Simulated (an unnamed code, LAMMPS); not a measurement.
# Settings and their price: liquid propylene carbonate at 300 K (117 atoms)

Density of this cell: 1.20 g/cm³. The cell holds 117 atoms: 36 C, 27 O and 54 H. Cell: a = 10.830 Å, b = 10.830 Å, c = 10.830 Å, α = 90.0°, β = 90.0°, γ = 90.0°. 9 propylene carbonate placed at random, at 1.2 g/cm³; overlaps pushed apart, then 10 ps at 400 K with MMFF94 bonds, angles, torsions, charges and radii (Halgren, J. Comput. Chem. 17, 490 (1996)) in harmonic and 12-6 forms. Snapshot after 20 ps at 300 K and fixed volume.

Geometry: as built.

Reference run: Kohn-Sham DFT, PBE+D4, PAW (set soft_2), plane waves (unnamed code), cutoff 420 eV, Γ point, gaussian smearing of 0.025 eV.

| Property | Result |
| --- | --- |
| r.m.s. force component | 1.085 eV/Å |
| pressure | 3.158 GPa |
| gap (highest filled to lowest empty level) | 5.136 eV |
| SCF cycles | 10 |
| time | 12 s on 4 threads of AMD EPYC 9R45, shared host |

Q: Estimate how much each variant changes the results, and its time and memory.
- cutoff 300 eV
- own harder PAW set (930 eV)
- k-mesh 2×2×2
- dispersion D3(BJ)
- repeat of the reference

Each row is set against the plane-wave reference (Kohn-Sham DFT, PBE+D4, PAW (set soft_2), plane waves; r.m.s. force component 1.08 eV/Å). Energies are set beside the reference only for runs with its functional, potentials and electron count. The program adds a Pulay correction for the finite basis to its stress, so pressure follows the cutoff otherwise than in a code without one. Times are for 4 threads of AMD EPYC 9R45, shared host. The reference's time includes ELF and grids, which some other runs skip.

```
                        run  Δ force, r.m.s. (meV/Å)  share of r.m.s. force (%)  Δ energy (meV/atom)  Δ pressure (GPa)  Δ gap (eV)  cycles   time  host memory (GiB)
                  reference                        -                          -                    -                 -           -      10   12 s                1.4
              cutoff 300 eV                      126                       11.7                  166              1.24      0.0118      10  8.9 s                1.0
own harder PAW set (930 eV)                     13.4                       1.24                    -             0.038      0.0038      13   36 s                4.3
               k-mesh 2×2×2                     1.14                      0.105              -0.0884           -3.0e-4     -2.0e-4      10   57 s                6.9
          dispersion D3(BJ)                     17.6                       1.62                    -            0.0403           0      10   12 s                1.4
    repeat of the reference                        0                          0                    0                 0           0      10   13 s                1.4
```

Among the changes of functional, dispersion, potentials or spin set against this reference, dispersion D3(BJ) moves the forces most, by 18 meV/Å r.m.s. (1.6 %). Among numerical settings the force difference runs from 1.1 meV/Å (k-mesh 2×2×2) to 126 meV/Å (cutoff 300 eV). 

[Logs are printed without paths, hosts, clocks, repeated set-up lines and the standing remarks that a program may print on its own settings, such as how far it seeks lower states.]

[Hosts, paths, dates, database ids (printed as entryN), source tags and the programs' standing remarks are cut or masked in the printed files.]

[The MMFF94 radii named for the starting cell were scaled by 0.96; in molecules described by MMFF94, hydrogen bound to N, O or S took a small fixed 12-6 site in their place.]
